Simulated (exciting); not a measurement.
# Al K-edge absorption of RbAlF4, all-electron BSE

Aim: the Al K absorption edge of RbAlF4 with the electron–hole interaction treated explicitly, and what each term of the kernel does.

Program: exciting sodium. Level of theory: X-ray absorption, core-level Bethe-Salpeter equation, exchange and statically screened direct term, Tamm-Dancoff, all-electron LAPW+lo LDA. Results are calculated unless marked as measured.

## (1) Set-up

It takes space group P4/mmm (No. 123, tetragonal). Conventional cell: a = 3.659 Å, b = 3.659 Å, c = 6.306 Å, α = 90.00°, β = 90.00°, γ = 90.00°. Rb has 16 F at 2.94 to 3.65 Å and 4 Rb at 3.66 Å nearest. Al has 6 F at 1.75 to 1.83 Å nearest. Nearest to F lie 1 Al at 1.75 Å and 4 Rb at 2.94 Å. F has 2 Al at 1.83 Å and 4 Rb at 3.65 Å nearest. Farther neighbours and most contacts between anions are not listed.

Structure file:

```xyz
6
Lattice="3.6586 0.0000 0.0000 0.0000 3.6586 0.0000 0.0000 0.0000 6.3061" Properties=species:S:1:pos:R:3 pbc="T T T"
Rb    1.8293    1.8293    3.1530
Al    0.0000    0.0000    0.0000
F     0.0000    0.0000    4.5593
F     0.0000    0.0000    1.7468
F     0.0000    1.8293    0.0000
F     1.8293    0.0000    0.0000
```

Differences between curves are given as r.m.s. difference over r.m.s. height.

## (2) Ground state

The species files are the program's own, with muffin-tin radii set in the input.

File input.xml:

```
<input>
  <title>RbAlF4</title>
  <structure speciespath="." autormt="false" epslat="1.0e-5">
    <crystal>
      <basevect>6.9137519983 0.0000000000 0.0000000000</basevect>
      <basevect>0.0000000000 6.9137519983 0.0000000000</basevect>
      <basevect>0.0000000000 0.0000000000 11.9168019123</basevect>
    </crystal>
    <species speciesfile="Rb.xml" rmt="2.042">
      <atom coord="0.5000000000 0.5000000000 0.5000000000"/>
    </species>
    <species speciesfile="Al.xml" rmt="1.856">
      <atom coord="0.0000000000 0.0000000000 0.0000000000"/>
    </species>
    <species speciesfile="F.xml" rmt="1.346">
      <atom coord="0.0000000000 0.0000000000 0.7230000000"/>
      <atom coord="0.0000000000 0.0000000000 0.2770000000"/>
      <atom coord="0.0000000000 0.5000000000 0.0000000000"/>
      <atom coord="0.5000000000 0.0000000000 0.0000000000"/>
    </species>
  </structure>
  <groundstate do="fromscratch" xctype="LDA_PW" ngridk="4 4 3" rgkmax="7" gmaxvr="14" nempty="8" swidth="0.001" maxscl="100" epsengy="1e-5"/>
</input>
```

Launch:

```console
$ OMP_NUM_THREADS=1 mpirun -n 2 exciting
```

Numbers of over 12 decimals in the logs are rounded to 6 here.

Output:

```text
EXCITING SODIUM started
********************************************************************************
* Ground-state run starting from atomic densities                              *
********************************************************************************
+ Starting initialization                                                      +
[... lattice and species ...]
 Spin treatment                             :    spin-unpolarised
 Number of Bravais lattice symmetries       :      16
[...]
+ Self-consistent loop stopped                                                 +
 STATE.OUT is written
********************************************************************************
* Groundstate module stopped                                                   *
********************************************************************************
 Total time spent (seconds)                 :       770.61
- CAUTION! Warnings have been written in file WARNING.OUT !                    -
| EXCITING SODIUM stopped                                                      =
[key lines of the parts left out:]
Total energy                               :     -3617.71169443
Fermi energy                               :         0.13090455
```

Elapsed: 13 min, on 2 MPI ranks of Intel Xeon at 2.50GHz (Skylake/Cascade Lake), shared host.

The warnings file holds hints only, no warning.

The mesh shows a gap of 6.79 eV. Core levels (Dirac, from the valence top):

```tsv
atom	level	energy (eV)
Rb	2s1/2	-1995.0
Rb	2p1/2	-1810.1
Rb	2p3/2	-1749.5
Rb	3s1/2	-287.4
Rb	3p1/2	-221.2
Rb	3p3/2	-212.0
Rb	3d3/2	-95.6
Rb	3d5/2	-94.1
Al	1s1/2	-1495.1
Al	2s1/2	-98.4
F	1s1/2	-646.6
```

## (3) A richer basis for the empty states

Each species file gets more local orbitals, built from u and its energy derivative at 0.15 Ha and u at 0.9 Ha.

input.xml is that of step 2.

File SPECIES.xml, added lines:

```
<lo l="L">  <!-- L = 0, 1, 2 -->
  <wf matchingOrder="0" trialEnergy="0.1500" searchE="false"/>
  <wf matchingOrder="1" trialEnergy="0.1500" searchE="false"/>
  <wf matchingOrder="0" trialEnergy="0.9000" searchE="false"/>
</lo>
```

Launch:

```console
$ OMP_NUM_THREADS=1 mpirun -n 2 exciting
```

Output:

```text
EXCITING SODIUM started
********************************************************************************
* Ground-state run starting from atomic densities                              *
********************************************************************************
+ Starting initialization                                                      +
[... lattice and species ...]
 Spin treatment                             :    spin-unpolarised
 Number of Bravais lattice symmetries       :      16
[...]
+ Self-consistent loop stopped                                                 +
 STATE.OUT is written
********************************************************************************
* Groundstate module stopped                                                   *
********************************************************************************
 Total time spent (seconds)                 :       977.83
- CAUTION! Warnings have been written in file WARNING.OUT !                    -
| EXCITING SODIUM stopped                                                      =
[key lines of the parts left out:]
Total energy                               :     -3617.71261946
Fermi energy                               :         0.13113988
```

The job ended after 16 min (2 MPI ranks).

Against the first ground state the total energy moves by -4 meV an atom and the gap by 0.00 eV.

## (4) Screening, kernels and BSE for Al atom 2

The absorber has 2 F at 1.75 Å and 4 F at 1.83 Å (distorted octahedral, site symmetry 4/mmm).

Changes to input.xml since step 3:

```diff
@@ -21,3 +21,20 @@
   </structure>
-  <groundstate do="fromscratch" xctype="LDA_PW" ngridk="4 4 3" rgkmax="7" gmaxvr="14" nempty="8" swidth="0.001" maxscl="100" epsengy="1e-5"/>
+  <groundstate do="skip" xctype="LDA_PW" ngridk="4 4 3" rgkmax="7" gmaxvr="14" nempty="8" swidth="0.001" maxscl="100" epsengy="1e-5"/>
+  <xs xstype="BSE" ngridk="4 4 2" ngridq="4 4 2" vkloff="0.097 0.273 0.493" rgkmax="7" nempty="39" gqmax="3" lmaxapwwf="5" lmaxemat="2" broad="0.01654" tevout="true">
+    <energywindow intv="54.752 56.369" points="440"/>
+    <screening screentype="full" nempty="62"/>
+    <BSE xas="true" xasspecies="2" xasatom="1" xasedge="K" bsetype="singlet" nstlxas="1 35"/>
+    <qpointset>
+      <qpoint>0 0 0</qpoint>
+    </qpointset>
+    <plan>
+      <doonly task="xsgeneigvec"/>
+      <doonly task="writepmatxs"/>
+      <doonly task="scrgeneigvec"/>
+      <doonly task="scrwritepmat"/>
+      <doonly task="screen"/>
+      <doonly task="scrcoulint"/>
+      <doonly task="exccoulint"/>
+    </plan>
+  </xs>
 </input>
```

File input.xml for the last start (plan only):

```
  <plan>
    <doonly task="bse"/>
  </plan>
```

Launch:

```console
$ OMP_NUM_THREADS=1 mpirun -n 2 exciting
$ OMP_NUM_THREADS=2 exciting
```

Output:

```text
| EXCITING SODIUM started for task xsgeneigvec ( 301)                          =
One-shot GS runs for BSE calculations
One-shot GS runs for k+qmt/2 grids
Info(xsgeneigvec): Generating eigenvectors for Q-point      1
Info(xsgeneigvec): Generation of eigenvectors finished
| EXCITING SODIUM started for task writepmatxs ( 320)                          =
Info(writepmatxs): Momentum matrix elements finished
| EXCITING SODIUM started for task scrgeneigvec ( 401)                         =
One-shot GS runs for BSE calculations
One-shot GS runs for k+qmt/2 grids
[...]
Info(setup_bse_block): Setting up RR part of hamiltonian
Info(setup_bse_block): Singlet spin state
Info(bse): Diagonalizing RR Hamiltonian (TDA)
Info(bse): Invoking Lapack routine ZHEEVR
      2240 eigen solutions found in the interval:
         i1=       1 i2=    2240
Info(bse): Writing excition energies and oscillator strengths to text file.
Info(makespectrum_dist): Making spectrum using formula for coupling with time reversed AR basis.
Info(makespectrum_dist): Using formalism for vanishing momentum transfer.
Info(writederived): Writing quantities derived from the macroscopic dielectric function.
Info(bselauncher): Spectrum finished for iqmt=  1
Info(bselauncher): All done for BSE type singlet
```

The job ended after 59 min (2 MPI ranks).

Wall time by task: xsgeneigvec 1.8 min, writepmatxs 26 s, scrgeneigvec 1.7 min, scrwritepmat 19 s, screen 13 min, scrcoulint 19 min, exccoulint 22 min, bse 26 s.

The Al K spectrum of Al atom 2 (energy from the Kohn–Sham onset, core level to the lowest empty state found on the meshes used, 1501.89 eV; the ground-state mesh sets it, and the shifted mesh has its lowest transition 0.54 eV above it; Im ε scaled to the maximum of the singlet run; cut below the end of the band set):

```tsv
E (eV)	isotropic	ε ⊥ c	ε ∥ c
-3.5	0.02	0.03	0.02
-3.0	0.03	0.03	0.02
-2.5	0.04	0.04	0.02
-2.0	0.05	0.06	0.03
-1.5	0.07	0.09	0.04
-1.0	0.12	0.15	0.07
-0.5	0.24	0.31	0.11
0.0	0.40	0.52	0.16
0.5	0.54	0.67	0.27
1.0	0.71	0.86	0.41
1.5	0.74	0.94	0.35
2.0	0.92	1.21	0.34
2.5	0.94	1.25	0.32
3.0	0.63	0.75	0.38
3.5	0.47	0.44	0.53
4.0	0.61	0.38	1.06
4.5	0.81	0.34	1.77
5.0	0.52	0.31	0.95
5.5	0.37	0.32	0.45
6.0	0.27	0.26	0.29
6.5	0.18	0.18	0.18
7.0	0.15	0.16	0.13
7.5	0.13	0.14	0.13
8.0	0.15	0.14	0.16
8.5	0.16	0.15	0.17
9.0	0.15	0.15	0.16
9.5	0.14	0.13	0.15
10.0	0.13	0.10	0.18
10.5	0.14	0.09	0.23
11.0	0.13	0.11	0.18
11.5	0.14	0.13	0.17
12.0	0.14	0.13	0.16
12.5	0.13	0.11	0.16
13.0	0.14	0.09	0.23
13.5	0.13	0.07	0.24
14.0	0.11	0.08	0.16
14.5	0.10	0.09	0.12
15.0	0.12	0.12	0.11
15.5	0.13	0.14	0.11
16.0	0.13	0.15	0.11
16.5	0.13	0.14	0.12
17.0	0.12	0.12	0.11
17.5	0.10	0.10	0.10
18.0	0.08	0.08	0.08
18.5	0.07	0.07	0.07
19.0	0.06	0.06	0.07
19.5	0.05	0.05	0.05
20.0	0.05	0.06	0.05
20.5	0.05	0.05	0.05
```

Maxima (height): 2.3 eV (1.00), 4.5 eV (0.82) and 8.4 eV (0.16).

The Hamiltonian has 2240 rows. The lowest groups of eigenvalues and the brightest ones, on the scale above (the program counts from the shifted mesh's onset, 0.54 eV higher). Core spinors bring spin-forbidden partners, so dark means forbidden by spin or by symmetry, and the shifted mesh splits states that symmetry would keep together:

```tsv
energy (eV)	states within 10 meV	relative strength
-2.683	2	dark
-0.684	2	0.065
-0.555	2	0.062
-0.251	2	0.31
-0.102	4	0.66
0.227	2	0.044
0.993	2	0.92
2.187	4	0.71
2.361	4	0.74
4.286	2	1.00
4.554	2	0.94
4.585	2	0.82
```

## (5) Independent particles

Changes to input.xml since step 4:

```diff
@@ -25,3 +25,3 @@
     <screening screentype="full" nempty="62"/>
-    <BSE xas="true" xasspecies="2" xasatom="1" xasedge="K" bsetype="singlet" nstlxas="1 35"/>
+    <BSE xas="true" xasspecies="2" xasatom="1" xasedge="K" bsetype="IP" nstlxas="1 35"/>
     <qpointset>
@@ -30,9 +30,3 @@
     <plan>
-      <doonly task="xsgeneigvec"/>
-      <doonly task="writepmatxs"/>
-      <doonly task="scrgeneigvec"/>
-      <doonly task="scrwritepmat"/>
-      <doonly task="screen"/>
-      <doonly task="scrcoulint"/>
-      <doonly task="exccoulint"/>
+      <doonly task="bse"/>
     </plan>
```

Launch:

```console
$ OMP_NUM_THREADS=2 exciting
```

Output:

```text
| EXCITING SODIUM started for task bse ( 445)                                  =
Info(bselauncher): Init time:    1.974301
Info(bselauncher): Setting up and diagonalizing BSE Hamiltonian.
Info(bselauncher): Using momentum transfer vectors from list :   1 to  1
Info(bselauncher): Distributing qmt-points over   1 processes.
Info(bselauncher): BSE type: IP
Info(bselauncher): Momentum transfer list index: iqmt=  1
Info(bselauncher): Momentum transfer: vqmtl=   0.000   0.000   0.000
Info(bse): Inspecting occupations...
Info(setranges_modxs): Number of non-reduced k-points:       32
[...]
highest unoccupied state:  58
  Opening gap with a scissor of:      0.000/H      0.000/eV
Info(select_transitions): Number of participating transitions:    2240
Info(bse): Selecting transitions...
Info(bse):bsegap (eV):  1502.430193
Info(bse): IP requested, nothing much to do
Info(bse): Writing excition energies and oscillator strengths to text file.
Info(makespectrum_dist): Making spectrum using formula for coupling with time reversed AR basis.
Info(makespectrum_dist): Using formalism for vanishing momentum transfer.
Info(writederived): Writing quantities derived from the macroscopic dielectric function.
Info(bselauncher): Spectrum finished for iqmt=  1
Info(bselauncher): All done for BSE type IP
```

Run time: 3 s. Hardware: 2 threads.

Maxima (height): 9.7 eV (0.69), 10.4 eV (0.71), 13.1 eV (0.37) and 18.9 eV (0.34). The spectrum differs from the singlet run by 108 % r.m.s. Moving the earlier curve by +8.0 eV leaves 36 %. The highest maximum lies at 10.4 eV (0.71), against 2.3 eV (1.00).

## (6) Exchange alone

Changes to input.xml since step 5:

```diff
@@ -25,3 +25,3 @@
     <screening screentype="full" nempty="62"/>
-    <BSE xas="true" xasspecies="2" xasatom="1" xasedge="K" bsetype="IP" nstlxas="1 35"/>
+    <BSE xas="true" xasspecies="2" xasatom="1" xasedge="K" bsetype="RPA" nstlxas="1 35"/>
     <qpointset>
```

Launch:

```console
$ OMP_NUM_THREADS=2 exciting
```

Output:

```text
| EXCITING SODIUM started for task bse ( 445)                                  =
Info(bselauncher): Init time:    1.966482
Info(bselauncher): Setting up and diagonalizing BSE Hamiltonian.
Info(bselauncher): Using momentum transfer vectors from list :   1 to  1
Info(bselauncher): Distributing qmt-points over   1 processes.
Info(bselauncher): BSE type: RPA
Info(bselauncher): Momentum transfer list index: iqmt=  1
Info(bselauncher): Momentum transfer: vqmtl=   0.000   0.000   0.000
Info(bse): Inspecting occupations...
Info(setranges_modxs): Number of non-reduced k-points:       32
[...]
Info(setup_bse_block): Setting up RR part of hamiltonian
Info(setup_bse_block): Using RPA approximation
Info(bse): Diagonalizing RR Hamiltonian (TDA)
Info(bse): Invoking Lapack routine ZHEEVR
      2240 eigen solutions found in the interval:
         i1=       1 i2=    2240
Info(bse): Writing excition energies and oscillator strengths to text file.
Info(makespectrum_dist): Making spectrum using formula for coupling with time reversed AR basis.
Info(makespectrum_dist): Using formalism for vanishing momentum transfer.
Info(writederived): Writing quantities derived from the macroscopic dielectric function.
Info(bselauncher): Spectrum finished for iqmt=  1
Info(bselauncher): All done for BSE type RPA
```

Run time: 26 s. Hardware: 2 threads.

Maxima (height): 9.7 eV (0.68), 10.4 eV (0.71), 13.1 eV (0.37) and 18.9 eV (0.34). The spectrum is that of the independent-particle run within 1 %.

## (7) Direct term alone

Changes to input.xml since step 6:

```diff
@@ -25,3 +25,3 @@
     <screening screentype="full" nempty="62"/>
-    <BSE xas="true" xasspecies="2" xasatom="1" xasedge="K" bsetype="RPA" nstlxas="1 35"/>
+    <BSE xas="true" xasspecies="2" xasatom="1" xasedge="K" bsetype="triplet" nstlxas="1 35"/>
     <qpointset>
```

Launch:

```console
$ OMP_NUM_THREADS=2 exciting
```

Output:

```text
| EXCITING SODIUM started for task bse ( 445)                                  =
Info(bselauncher): Init time:    1.906813
Info(bselauncher): Setting up and diagonalizing BSE Hamiltonian.
Info(bselauncher): Using momentum transfer vectors from list :   1 to  1
Info(bselauncher): Distributing qmt-points over   1 processes.
Info(bselauncher): BSE type: triplet
Info(bselauncher): Momentum transfer list index: iqmt=  1
Info(bselauncher): Momentum transfer: vqmtl=   0.000   0.000   0.000
Info(bse): Inspecting occupations...
[...]
Info(setup_bse_block): Setting up RR part of hamiltonian
Info(setup_bse_block): Triplet spin state
Info(bse): Diagonalizing RR Hamiltonian (TDA)
Info(bse): Invoking Lapack routine ZHEEVR
      2240 eigen solutions found in the interval:
         i1=       1 i2=    2240
Info(bse): Writing excition energies and oscillator strengths to text file.
Info(makespectrum_dist): Making spectrum using formula for coupling with time reversed AR basis.
Info(makespectrum_dist): Using formalism for vanishing momentum transfer.
Info(writederived): Writing quantities derived from the macroscopic dielectric function.
Info(bselauncher): Spectrum finished for iqmt=  1
Info(bselauncher): All done for BSE type triplet
```

Run time: 26 s. Hardware: 2 threads.

Maxima (height): 2.3 eV (1.00), 4.4 eV (0.81) and 8.4 eV (0.16). The spectrum is that of the singlet run within 1 %.

## (8) Broadening

Changed against the first singlet run: half width (eV) from 0.45 to 1.35.

Changes to input.xml since step 7:

```diff
@@ -22,6 +22,6 @@
   <groundstate do="skip" xctype="LDA_PW" ngridk="4 4 3" rgkmax="7" gmaxvr="14" nempty="8" swidth="0.001" maxscl="100" epsengy="1e-5"/>
-  <xs xstype="BSE" ngridk="4 4 2" ngridq="4 4 2" vkloff="0.097 0.273 0.493" rgkmax="7" nempty="39" gqmax="3" lmaxapwwf="5" lmaxemat="2" broad="0.01654" tevout="true">
+  <xs xstype="BSE" ngridk="4 4 2" ngridq="4 4 2" vkloff="0.097 0.273 0.493" rgkmax="7" nempty="39" gqmax="3" lmaxapwwf="5" lmaxemat="2" broad="0.04961" tevout="true">
     <energywindow intv="54.752 56.369" points="440"/>
     <screening screentype="full" nempty="62"/>
-    <BSE xas="true" xasspecies="2" xasatom="1" xasedge="K" bsetype="triplet" nstlxas="1 35"/>
+    <BSE xas="true" xasspecies="2" xasatom="1" xasedge="K" bsetype="singlet" nstlxas="1 35"/>
     <qpointset>
```

Launch:

```console
$ OMP_NUM_THREADS=2 exciting
```

Output:

```text
| EXCITING SODIUM started for task bse ( 445)                                  =
Info(bselauncher): Init time:    2.305800
Info(bselauncher): Setting up and diagonalizing BSE Hamiltonian.
Info(bselauncher): Using momentum transfer vectors from list :   1 to  1
Info(bselauncher): Distributing qmt-points over   1 processes.
Info(bselauncher): BSE type: singlet
Info(bselauncher): Momentum transfer list index: iqmt=  1
Info(bselauncher): Momentum transfer: vqmtl=   0.000   0.000   0.000
Info(bse): Inspecting occupations...
[...]
Info(setup_bse_block): Setting up RR part of hamiltonian
Info(setup_bse_block): Singlet spin state
Info(bse): Diagonalizing RR Hamiltonian (TDA)
Info(bse): Invoking Lapack routine ZHEEVR
      2240 eigen solutions found in the interval:
         i1=       1 i2=    2240
Info(bse): Writing excition energies and oscillator strengths to text file.
Info(makespectrum_dist): Making spectrum using formula for coupling with time reversed AR basis.
Info(makespectrum_dist): Using formalism for vanishing momentum transfer.
Info(writederived): Writing quantities derived from the macroscopic dielectric function.
Info(bselauncher): Spectrum finished for iqmt=  1
Info(bselauncher): All done for BSE type singlet
```

Wall time 26 s (2 threads).

Against the singlet run the r.m.s. difference is 27 %. The highest maximum lies at 2.2 eV (0.62), against 2.3 eV (1.00). Only the width of each line changes; the area stays. A table step wider than the lines misses their tops.

```tsv
E (eV)	first run	this run
-9.0	0.01	0.02
-8.0	0.01	0.02
-7.0	0.01	0.02
-6.0	0.01	0.03
-5.0	0.01	0.04
-4.0	0.02	0.05
-3.0	0.03	0.08
-2.0	0.05	0.12
-1.0	0.12	0.21
0.0	0.40	0.37
1.0	0.71	0.52
2.0	0.92	0.62
3.0	0.63	0.58
4.0	0.61	0.52
5.0	0.52	0.44
6.0	0.27	0.31
7.0	0.15	0.22
8.0	0.15	0.18
9.0	0.15	0.16
10.0	0.13	0.15
11.0	0.13	0.14
12.0	0.14	0.14
13.0	0.14	0.13
14.0	0.11	0.12
15.0	0.12	0.12
16.0	0.13	0.12
17.0	0.12	0.10
18.0	0.08	0.09
19.0	0.06	0.07
20.0	0.05	0.06
```

(Continued in part 2 of 2.)

[Banner, clock and machine lines of the logs are left out without a mark of their own.]

[Logs are printed without paths, hosts, clocks, repeated set-up lines and the standing remarks that a program may print on its own settings, such as how far it seeks lower states.]

[Hosts, paths, dates, database ids (printed as entryN), source tags and the programs' standing remarks are cut or masked in the printed files.]
